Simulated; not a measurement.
# PbSe (Clausthalite, Fm-3m) under uniaxial strain along [001], part 2 of 3

Aim: how do the optical modes of PbSe (Clausthalite, Fm-3m) shift and split under this strain?

DFT PBE, scalar-relativistic, plane waves, PAW; PAW set soft_1.

So far. Step 3 (Tight relaxation): The forces vanish by symmetry and the pressure is 0.004 GPa, within the tolerances set. The cell now holds 30.05 Å³/atom.

In doubt: the program warns that the response may not be converged on this k-mesh (steps 4, 6), which bears on the force constants and all frequencies.

## Step 4: Modes at rest

The modes at rest are the reference of the series, and the response to a field gives the dielectric tensor and the Born charges.

Contents of input.yaml:

```yaml
crystal:
  lattice:
    - [0.0, 3.1088988456, 3.1088988456]
    - [3.1088988456, 0.0, 3.1088988456]
    - [3.1088988456, 3.1088988456, 0.0]
  atoms:
    - { symbol: Se, position: [0.5, 0.5, 0.5] }
    - { symbol: Pb, position: [0.0, 0.0, 0.0] }
kpoints:
  mp_grid: { grid: [16, 16, 16] }
hamiltonian:
  xc: pbe
  pseudopotentials: { kind: paw, paw: { folder: soft_1 } }
scf:
  occupations: { method: fixed }
output:
  eigenvalues: true
phonons:
  method: dfpt
  dielectric: true
  rigid_motions: translations
```

Started as:

```bash
> dft run input.yaml --threads 4 --pin off --max-ram 10240MiB --backend cpu --events-out ev --progress --plain --runs-dir out
```

Numbers of over 12 decimals in the logs are rounded to 6 here.

What it wrote:

```text
[...]
Crystal: 2 atoms, lattice volume = 60.097 Å³
Basis set: ecut = 420 eV, 1211 PW (Γ), exchange–correlation on 60×60×60 points (8 copies of the dense FFT grid, shifted against one another)
Bands: 19, of which v1, the nominal top of the filled ones, is band 15 counted from 1 (14 counted from 0)
Symmetry: 48 space group operations
k-points: 349 of 4096 (irreducible under 8 space group operations, time reversal used)
[...]
SCF iter   1: F=—  HF=-17379.154922 eV  |F-HF|=—  |Δ(HF+E_count)|=         —  Δρ=2.14e-2  dr2=4.64e-1  ethr=3.10e-3  ⟨swp⟩=5.0  Hψ=27525  notcnv=0  defer=560
[...]
SCF iter   9: F=-17379.051282 eV  HF=-17379.051282 eV  |F-HF|=7.28e-12  |Δ(HF+E_count)|=  6.98e-10  Δρ=1.21e-7  dr2=8.85e-12  ethr=1.00e-12  ⟨swp⟩=8.6  Hψ=40085  notcnv=0
SCF 1 converged in 9 iterations: F = -17379.051282 eV  dr2 = 8.85e-12
[...]
DFPT response loops at Γ: preconditioner auto → none (the input reference at scf.mixing.eps_inf says where Resta's filter doesn't serve); β = 0.50; Broyden in place of MSR1
── the response to a field inside a basis, on 16×16×16 k-points: an SCF that follows is theirs, and a resumed run solves both again ──
Bands: 16, of which v1, the nominal top of the filled ones, is band 15 counted from 1 (14 counted from 0)
k-points: 408 of 4096 (irreducible under 12 space group operations)
[...]
Eigensolver: Dense (408 Hₖ)
SCF iter   1: F=—  HF=-17379.046947 eV  |F-HF|=—  |Δ(HF+E_count)|=         —  Δρ=9.79e-5  dr2=1.33e-6  ethr=1.00e-1
[...]
SCF iter   3: F=-17379.046949 eV  HF=-17379.046949 eV  |F-HF|=7.28e-12  |Δ(HF+E_count)|=   5.13e-7  Δρ=1.10e-5  dr2=4.10e-8  ethr=1.13e-9
SCF 1 converged in 3 iterations: F = -17379.046949 eV  dr2 = 4.10e-8
[...]
WARN: field response: ε∞ stands inside a basis, on 16×16×16 points; the force constants stand on the 16×16×16 k-mesh, whose period is 13.65 times the interband length at k = (0.0000, 0.0000, -0.5000), direct gap 0.440 eV, under 14: take them and everything formed from them as unconverged, and compare with a denser kpoints.mp_grid
SCF converged after 9 iterations
Free energy (F): -17379.051282 eV
[...]
Internal energy: -17379.051282 eV  (E = F + TS)
E sigma→0 (E₀):  -17379.051282 eV
Fermi energy:    8.178267 eV
[...]
--- Band table (eV; the first three rows and the last of 349) ---
  k-point 0: bands = [... 11 lower, 1.8350, 6.5437, 6.5437, 6.5437, 12.8218, 12.8218, 12.8218, 14.8357]
  k-point 1: bands = [... 11 lower, 1.7469, 6.5531, 6.5531, 6.6048, 12.5013, 12.6413, 12.6413, 14.7634]
  k-point 2: bands = [... 11 lower, 1.5029, 6.5815, 6.5815, 6.7694, 11.8217, 12.2062, 12.2062, 14.6467]
  k-point 348: bands = [... 11 lower, 0.3597, 4.3288, 4.3288, 7.5077, 10.1402, 13.1277, 13.1277, 15.8628]
--- Phonons (Γ-DFPT): 2 representative perturbations + reference, on 349 of 4096 k-points (Σ response iterations 6) ---
  k mesh reduced under 8 symmetry operations, with k and −k counted as one. Each operation leaves every solved perturbation unchanged. A smaller set is not considered because the run solves the response to a homogeneous field
  ASR residual: 2.173e-4 → 0.000e0 eV/Å²; symmetrization residual: 2.392e-6 eV/Å²
  ASR residual per site (eV/Å²): 2.96e-5 2.17e-4
  Γ frequencies (cm⁻¹): 0.00 0.00 0.00 31.06 31.06 31.06
  ε∞ (high-frequency dielectric tensor):
       20.038889     0.000000    -0.000000
        0.000000    20.038889     0.000000
       -0.000000     0.000000    20.038889
  ε⁰ (static dielectric tensor: ions relaxed, cell fixed):
      364.251162    -0.000000    -0.000000
       -0.000000   364.251162     0.000000
       -0.000000     0.000000   364.251162
  ε⁰ − ε∞ (ionic part):
      344.212273    -0.000000     0.000000
       -0.000000   344.212273     0.000000
        0.000000     0.000000   344.212273
  softest optical mode at Γ: 31.06 cm⁻¹; the repairs (sum rule, projections) moved no ω² at Γ by more than (0.58 cm⁻¹)²
  Born effective charges Z* (e; rows j = field, columns β = displacement):
    site 0:
        -4.81533   -0.00000   -0.00000
         0.00000   -4.81533    0.00000
         0.00000    0.00000   -4.81533
    site 1:
         4.81533    0.00000    0.00000
        -0.00000    4.81533   -0.00000
        -0.00000   -0.00000    4.81533
  Z* charge neutrality: 6.071e-4 e pre-enforcement
  solved inside a basis spanned on kpoints, on 16×16×16 k-points, its susceptibility summed on 20×20×20: ε∞ is read to err by 8.6e-2, Z* by 2.9e-2 e (field_mesh: kpoints solves on kpoints); Z* is corrected for what the basis lacks
  optical modes at Γ without the LO–TO term, one row a degenerate level:
      ω (cm⁻¹)  modes    IR ((D/Å)²/amu)
         31.06      3            28.0675
  optical modes at Γ + LO–TO along q̂ = [1.0000, 0.0000, 0.0000]:
      ω (cm⁻¹)  modes    IR ((D/Å)²/amu)
         31.06      2            18.7117
        132.42      1             9.3558
  optical modes at Γ + LO–TO along q̂ = [0.0000, 1.0000, 0.0000]:
      ω (cm⁻¹)  modes    IR ((D/Å)²/amu)
         31.06      2            18.7117
        132.42      1             9.3558
  optical modes at Γ + LO–TO along q̂ = [0.0000, 0.0000, 1.0000]:
      ω (cm⁻¹)  modes    IR ((D/Å)²/amu)
         31.06      2            18.7117
        132.42      1             9.3558
```

Elapsed: 3.1 min, on 4 threads of AMD EPYC (Zen 3), shared host; peak memory 1.7 GiB.

In the SCF lines HF is the Harris–Foulkes energy and dr2 the Hartree energy of the density residual, in eV; the loop may stop once dr2 is under the threshold and the program's other checks hold. Hψ counts applications of the Hamiltonian.

Numbers from this step:

| Quantity | Value |
| --- | --- |
| sum-rule residual before enforcement | 2.17e-4 eV/Å² |
| miss of the charge sum rule | 6.07e-4 e |
| estimated error of the dielectric tensor | 0.08564 |
| estimated error of the Born charges | 0.02892 e |
| point group | m-3m |
| highest optical mode at the zone centre (no LO-TO term) | 31.06 cm⁻¹ |
| lowest optical zone-centre mode | 31.06 cm⁻¹ |
| mean high-frequency dielectric constant | 20.04 |
| largest Born charge (third of the trace) | -4.815 e |
| mean static dielectric constant | 364.3 |
| top of the zone-centre spectrum with the field | 132.4 cm⁻¹ |

Without the LO-TO term. Patterns of degenerate modes are one choice out of their space. The modes at Γ (shares of kinetic energy by element, %):

| mode | frequency (cm⁻¹) | symmetry | Se % | Pb % |
| --- | --- | --- | --- | --- |
| 1 | 0.0 | acoustic | 28 | 72 |
| 2 | 0.0 | acoustic | 28 | 72 |
| 3 | 0.0 | acoustic | 28 | 72 |
| 4 | 31.1 | T1u | 72 | 28 |
| 5 | 31.1 | T1u | 72 | 28 |
| 6 | 31.1 | T1u | 72 | 28 |

Displacements in mode 6 (31.1 cm⁻¹), the largest set to 1:
```
Se1  1.00  0.00  0.00
Pb2 -0.38  0.00  0.00
```

Optical modes at the zone centre, without and with the macroscopic field of the longitudinal modes; each column is sorted by frequency, so a row need not hold one and the same mode. Modes with and without the field, by row:

| rank among optical modes | no field (cm⁻¹) | q along (1, 0, 0) (cm⁻¹) |
| --- | --- | --- |
| 1 | 31.1 | 31.1 |
| 2 | 31.1 | 31.1 |
| 3 | 31.1 | 132.4 |

Born charge (rows field, columns displacement) (e), principal values of the symmetric part by kind of site:

| atom | atoms with these values | low | middle | high | mean |
| --- | --- | --- | --- | --- | --- |
| Se1 | 1 | -4.82 | -4.82 | -4.82 | -4.82 |
| Pb2 | 1 | 4.82 | 4.82 | 4.82 | 4.82 |

In full for Pb2:

```
4.82 0.00 0.00
0.00 4.82 0.00
0.00 0.00 4.82
```

High-frequency dielectric tensor:

```
20.04  0.00  0.00
 0.00 20.04  0.00
 0.00  0.00 20.04
```

Static dielectric tensor (ions relaxed, fixed cell):

```
364.3   0.0   0.0
  0.0 364.3   0.0
  0.0   0.0 364.3
```

Transverse modes. Lines of the infrared spectrum (strongest = 100):

| position (cm⁻¹) | label | relative intensity |
| --- | --- | --- |
| 31 | T1u | 100 |

Before it was imposed, the acoustic sum rule was missed by 2.2e-4 eV/Å² and the charge sum rule by 6.1e-4 e. Small misses are needed for a sound result but don't prove that mesh and cutoff are converged. The lowest optical mode is real, 31.1 cm⁻¹.

The log warns of the k mesh: “the force constants stand on the 16×16×16 k-mesh, whose period is 13.65 times the interband length at k = (0.0000, 0.0000, -0.5000), direct gap 0.440 eV, under 14: take them and everything formed from them as unconverged”. So the frequencies of this run count as unconverged too.

## Step 5: A member of the series: uniaxial strain of +4 % along [001]

The cell takes a uniaxial strain of +4 % along [001]. The strained length and the angles are held, while the rest of the cell and the atoms relax.

Contents of input.yaml:

```yaml
crystal:
  lattice:
    - [0.0, 3.1000444317, 3.2332547996]
    - [3.1000444317, 0.0, 3.2332547996]
    - [3.1000444317, 3.1000444317, 0.0]
  atoms:
    - { symbol: Se, position: [0.5, 0.5, 0.5] }
    - { symbol: Pb, position: [0.0, 0.0, 0.0] }
  conventional_axes: [[-1, 1, 1], [1, -1, 1], [1, 1, -1]]
kpoints:
  mp_grid: { grid: [16, 16, 16] }
hamiltonian:
  xc: pbe
  pseudopotentials: { kind: paw, paw: { folder: soft_1 } }
scf:
  occupations: { method: gaussian, width: 0.02 }
output:
  forces: true
  stress: true
  eigenvalues: true
relax:
  adjacent_minimum: "off"
  f_tol: 0.001
  max_steps: 60
  cell: { stress_tol: 0.01, fix: [c, angles] }
```

What it wrote:

```text
[...]
Crystal: 2 atoms, lattice volume = 62.145 Å³
Basis set: ecut = 420 eV, 1227 PW (Γ), exchange–correlation on 60×60×60 points (8 copies of the dense FFT grid, shifted against one another)
Bands: 19, of which v1, the nominal top of the filled ones, is band 15 counted from 1 (14 counted from 0)
Symmetry: 16 space group operations
[...]
k-points: 349 of 4096
[...]
k-point 348: bands = [... 11 lower, 0.5873, 3.4405, 5.0180, 5.0180, 11.8551, 13.1064, 13.2033, 13.2033]
--- Relaxed structure (3 steps of the walk, 3 accepted, 1 SCFs on fresh bases) ---
[...]
cell:  # Å, volume = 62.0263 Å³
    - [0.0, 3.097085, 3.2332547996]
    - [3.097085, 0, 3.2332547996]
    - [3.097085, 3.097085, 0]
  atoms:
    - { symbol: Se, position: [0.500000, 0.500000, 0.500000] }
    - { symbol: Pb, position: [0, 0, 0] }
[key lines of the parts left out:]
SCF converged after 5 iterations
Free energy (F): -17379.022998 eV
Fermi energy:    7.958751 eV
P = ⅓ Tr σ = -1.1545 GPa (-11.545 kbar)
```

It took 36 s on 4 threads; peak memory 0.69 GiB; 2.2 min of CPU time.

Little changed from the start: no atom moved by 0.005 Å and no cell edge by 0.1 %.

Numbers from this step:

| Property | Result |
| --- | --- |
| pressure | -1.154 GPa |
| gap on the k-mesh | 0.4867 eV |
| volume per atom | 31.01 Å³ |

The forces vanish by symmetry.

## Step 6: Zone-centre modes of the member: uniaxial strain of +4 % along [001]

The zone-centre modes follow for uniaxial strain of +4 % along [001], with the response to a field.

input.yaml, the sections that differ from step 5:

```yaml
crystal:
  lattice:
    - [0.0, 3.0970846954, 3.2332547996]
    - [3.0970846954, 0.0, 3.2332547996]
    - [3.0970846954, 3.0970846954, 0.0]
  atoms:
    - { symbol: Se, position: [0.5, 0.5, 0.5] }
    - { symbol: Pb, position: [0.0, 0.0, 0.0] }
scf:
  occupations: { method: fixed }
output:
  eigenvalues: true
phonons:
  method: dfpt
  dielectric: true
  rigid_motions: translations
# kpoints, hamiltonian: as in step 5
# relax: removed
```

What it wrote:

```text
[...]
Crystal: 2 atoms, lattice volume = 62.026 Å³
Basis set: ecut = 420 eV, 1227 PW (Γ), exchange–correlation on 60×60×60 points (8 copies of the dense FFT grid, shifted against one another)
Bands: 19, of which v1, the nominal top of the filled ones, is band 15 counted from 1 (14 counted from 0)
Symmetry: 16 space group operations
k-points: 1098 of 4096 (irreducible under 2 space group operations, time reversal used)
[...]
SCF iter   1: F=—  HF=-17379.139767 eV  |F-HF|=—  |Δ(HF+E_count)|=         —  Δρ=2.16e-2  dr2=5.15e-1  ethr=3.10e-3  ⟨swp⟩=5.0  Hψ=86133  notcnv=0  defer=1843
[...]
SCF iter   9: F=-17379.022998 eV  HF=-17379.022998 eV  |F-HF|=1.46e-11  |Δ(HF+E_count)|=   2.65e-9  Δρ=1.37e-7  dr2=1.28e-11  ethr=1.00e-12  ⟨swp⟩=9.0  Hψ=131144  notcnv=0
SCF 1 converged in 9 iterations: F = -17379.022998 eV  dr2 = 1.28e-11
[...]
NSCF: frozen V_eff on 3 k-points
[...]
Bands: 16, of which v1, the nominal top of the filled ones, is band 15 counted from 1 (14 counted from 0)
k-points: 1088 of 4096 (irreducible under 4 space group operations)
[...]
Eigensolver: Dense (1088 Hₖ)
SCF iter   1: F=—  HF=-17379.019673 eV  |F-HF|=—  |Δ(HF+E_count)|=         —  Δρ=1.08e-4  dr2=1.57e-6  ethr=1.00e-1
[...]
SCF iter   3: F=-17379.019674 eV  HF=-17379.019674 eV  |F-HF|=1.11e-8  |Δ(HF+E_count)|=   4.91e-7  Δρ=1.11e-5  dr2=2.68e-8  ethr=1.24e-9
SCF 1 converged in 3 iterations: F = -17379.019674 eV  dr2 = 2.68e-8
[...]
SCF converged after 9 iterations
Free energy (F): -17379.022998 eV
[...]
Internal energy: -17379.022998 eV  (E = F + TS)
E sigma→0 (E₀):  -17379.022998 eV
Fermi energy:    7.715396 eV
[...]
--- Band table (eV; the first three rows and the last of 1098) ---
  k-point 0: bands = [... 11 lower, 1.3211, 6.0769, 6.0769, 6.4212, 11.7052, 12.5766, 12.5766, 14.2568]
  k-point 1: bands = [... 11 lower, 1.2414, 6.0907, 6.1230, 6.4335, 11.5096, 12.3051, 12.3968, 14.2937]
  k-point 2: bands = [... 11 lower, 1.0198, 6.1318, 6.2319, 6.4850, 11.0231, 11.7495, 11.9599, 14.2280]
  k-point 1097: bands = [... 11 lower, 0.5873, 3.4405, 5.0180, 5.0180, 11.8551, 13.1064, 13.2033, 13.2033]
[...]
ASR residual: 1.646e-4 → 0.000e0 eV/Å²; symmetrization residual: 1.561e-5 eV/Å²
  ASR residual per site (eV/Å²): 6.77e-5 1.65e-4
  Γ frequencies (cm⁻¹): -55.50 0.00 0.00 0.00 32.50 32.50
  ε∞ (high-frequency dielectric tensor):
       20.121855    -0.000000     0.000000
       -0.000000    20.121855    -0.000000
        0.000000    -0.000000    17.527895
[...]
Born effective charges Z* (e; rows j = field, columns β = displacement):
    site 0:
        -5.05842   -0.00000   -0.00000
         0.00000   -5.05842    0.00000
        -0.00000    0.00000   -4.30395
    site 1:
         5.05842    0.00000    0.00000
        -0.00000    5.05842   -0.00000
         0.00000   -0.00000    4.30395
  Z* charge neutrality: 3.772e-3 e pre-enforcement
[...]
optical modes at Γ without the LO–TO term, one row a degenerate level:
      ω (cm⁻¹)  modes    IR ((D/Å)²/amu)
        -55.50      1             7.4742
         32.50      2            20.6486
  optical modes at Γ + LO–TO along q̂ = [1.0000, 0.0000, 0.0000]:
      ω (cm⁻¹)  modes    IR ((D/Å)²/amu)
        -55.50      1             7.4742
         32.50      1            10.3243
        136.75      1            10.3243
  optical modes at Γ + LO–TO along q̂ = [0.0000, 1.0000, 0.0000]:
      ω (cm⁻¹)  modes    IR ((D/Å)²/amu)
        -55.50      1             7.4742
         32.50      1            10.3243
        136.75      1            10.3243
  optical modes at Γ + LO–TO along q̂ = [0.0000, 0.0000, 1.0000]:
      ω (cm⁻¹)  modes    IR ((D/Å)²/amu)
         32.50      2            20.6486
        107.62      1             7.4742
```

The job ended after 11 min (4 threads; peak memory 4.8 GiB; 41 min of CPU time).

This step gave:

| Item | Value |
| --- | --- |
| sum-rule residual before enforcement | 1.65e-4 eV/Å² |
| miss of the charge sum rule | 0.003772 e |
| estimated error of the dielectric tensor | 0.08021 |
| estimated error of the Born charges | 0.03150 e |
| point group | 4/mmm |
| highest optical mode at the zone centre (no LO-TO term) | 32.5 cm⁻¹ |
| lowest optical zone-centre mode | -55.5 cm⁻¹ |
| mean high-frequency dielectric constant | 19.26 |
| largest Born charge (third of the trace) | -4.807 e |
| top of the zone-centre spectrum with the field | 136.8 cm⁻¹ |

Without the LO-TO term. Patterns of degenerate modes are one choice out of their space. Modes at Γ, with each element's share of the kinetic energy (negative means imaginary):

| mode | frequency (cm⁻¹) | symmetry | Se % | Pb % |
| --- | --- | --- | --- | --- |
| 1 | -55.5 | A2u | 72 | 28 |
| 2 | 0.0 | acoustic | 28 | 72 |
| 3 | 0.0 | acoustic | 28 | 72 |
| 4 | 0.0 | acoustic | 28 | 72 |
| 5 | 32.5 | Eu | 72 | 28 |
| 6 | 32.5 | Eu | 72 | 28 |

Displacements in mode 1 (-55.5 cm⁻¹), the largest set to 1:
```
Se1  0.00  0.00  1.00
Pb2  0.00  0.00 -0.38
```

Displacements in mode 5 (32.5 cm⁻¹), the largest set to 1:
```
Se1  1.00  0.00  0.00
Pb2 -0.38  0.00  0.00
```

Transverse modes; imaginary modes are left out. Infrared lines, with heights relative to the strongest:

| position (cm⁻¹) | label | relative intensity |
| --- | --- | --- |
| 32 | Eu | 100 |

Without the LO-TO term the lowest optical mode is imaginary, 55.5i cm⁻¹, so the energy falls along it, and the highest lies at 32.5 cm⁻¹.

The log warns of the k mesh: “the force constants stand on the 16×16×16 k-mesh, whose period is 13.80 times the interband length at k = (0.0000, 0.0000, -0.5000), direct gap 0.487 eV, under 14: take them and everything formed from them as unconverged”. So the frequencies of this run count as unconverged too.

## Step 7: Relaxation of a member: uniaxial strain of -4 % along [001]

The cell takes a uniaxial strain of -4 % along [001]. The strained length and the angles are held, while the rest of the cell and the atoms relax.

Contents of input.yaml:

```yaml
crystal:
  lattice:
    - [0.0, 3.1182109695, 2.9845428916]
    - [3.1182109695, 0.0, 2.9845428916]
    - [3.1182109695, 3.1182109695, 0.0]
  atoms:
    - { symbol: Se, position: [0.5, 0.5, 0.5] }
    - { symbol: Pb, position: [0.0, 0.0, 0.0] }
  conventional_axes: [[-1, 1, 1], [1, -1, 1], [1, 1, -1]]
kpoints:
  mp_grid: { grid: [16, 16, 16] }
hamiltonian:
  xc: pbe
  pseudopotentials: { kind: paw, paw: { folder: soft_1 } }
scf:
  occupations: { method: gaussian, width: 0.02 }
output:
  forces: true
  stress: true
  eigenvalues: true
relax:
  adjacent_minimum: "off"
  f_tol: 0.001
  max_steps: 60
  cell: { stress_tol: 0.01, fix: [c, angles] }
```

What it wrote:

```text
[...]
Crystal: 2 atoms, lattice volume = 58.039 Å³
Basis set: ecut = 420 eV, 1153 PW (Γ), exchange–correlation on 60×60×60 points (8 copies of the dense FFT grid, shifted against one another)
Bands: 19, of which v1, the nominal top of the filled ones, is band 15 counted from 1 (14 counted from 0)
Symmetry: 16 space group operations
[...]
k-points: 349 of 4096
[...]
k-point 348: bands = [... 11 lower, 1.2585, 3.7995, 5.5187, 5.5187, 12.3754, 14.1458, 14.1458, 15.0936]
--- Relaxed structure (3 steps of the walk, 3 accepted, 1 SCFs on fresh bases) ---
[...]
cell:  # Å, volume = 58.1569 Å³
    - [0.0, 3.121382, 2.9845428916]
    - [3.121382, 0.0, 2.9845428916]
    - [3.121382, 3.121382, 0.0]
  atoms:
    - { symbol: Se, position: [0.500000, 0.500000, 0.5] }
    - { symbol: Pb, position: [0, 0, 0] }
[key lines of the parts left out:]
SCF converged after 7 iterations
Free energy (F): -17379.010554 eV
Fermi energy:    8.907579 eV
P = ⅓ Tr σ = 1.9582 GPa (19.582 kbar)
```

It took 39 s on 4 threads; peak memory 0.67 GiB.

Step by step:

| step | energy less that of the first step (eV) | largest force component (eV/Å) | pressure (GPa) | volume (Å³) |
| --- | --- | --- | --- | --- |
| 1 | 0.0000 | 0.0000 | 2.06 | 58.04 |
| 2 | 0.0000 | 0.0000 | 1.93 | 58.19 |
| 3 | 0.0000 | 0.0000 | 1.96 | 58.16 |
| 4* | 0.0000 | 0.0000 | 1.96 | 58.16 |

Relaxation steps marked * repeat the geometry before them on a plane-wave basis chosen anew for their cell, so energy and pressure can jump there.

The run keeps the 16 symmetry operations that it works with, so distortions that break them were not tested.

| conventional cell, symmetrised | before | after | change |
| --- | --- | --- | --- |
| a (Å) | 4.410 | 4.414 | +0.1 % |
| b (Å) | 4.410 | 4.414 | +0.1 % |
| c (Å) | 5.969 | 5.969 | -0.0 % |
| volume (Å³/atom) | 29.02 | 29.08 | +0.2 % |

The relaxed structure:

```xyz
2
Lattice="0.0000 3.1214 2.9845 3.1214 0.0000 2.9845 3.1214 3.1214 0.0000" Properties=species:S:1:pos:R:3 pbc="T T T"
Se    3.1214    3.1214    2.9845
Pb    0.0000    0.0000    0.0000
```

This step gave:

```yaml
pressure: 1.958 GPa
gap_on_the_k_mesh: 0.2809 eV
volume_per_atom: 29.08 Å³
```

The forces vanish by symmetry.

The cell grew by 0.2 % in volume.

(Continued in part 3 of 3.)

[Logs are printed without paths, hosts, clocks, repeated set-up lines and the standing remarks that a program may print on its own settings, such as how far it seeks lower states.]

[Hosts, paths, dates, database ids (printed as entryN), source tags and the programs' standing remarks are cut or masked in the printed files.]
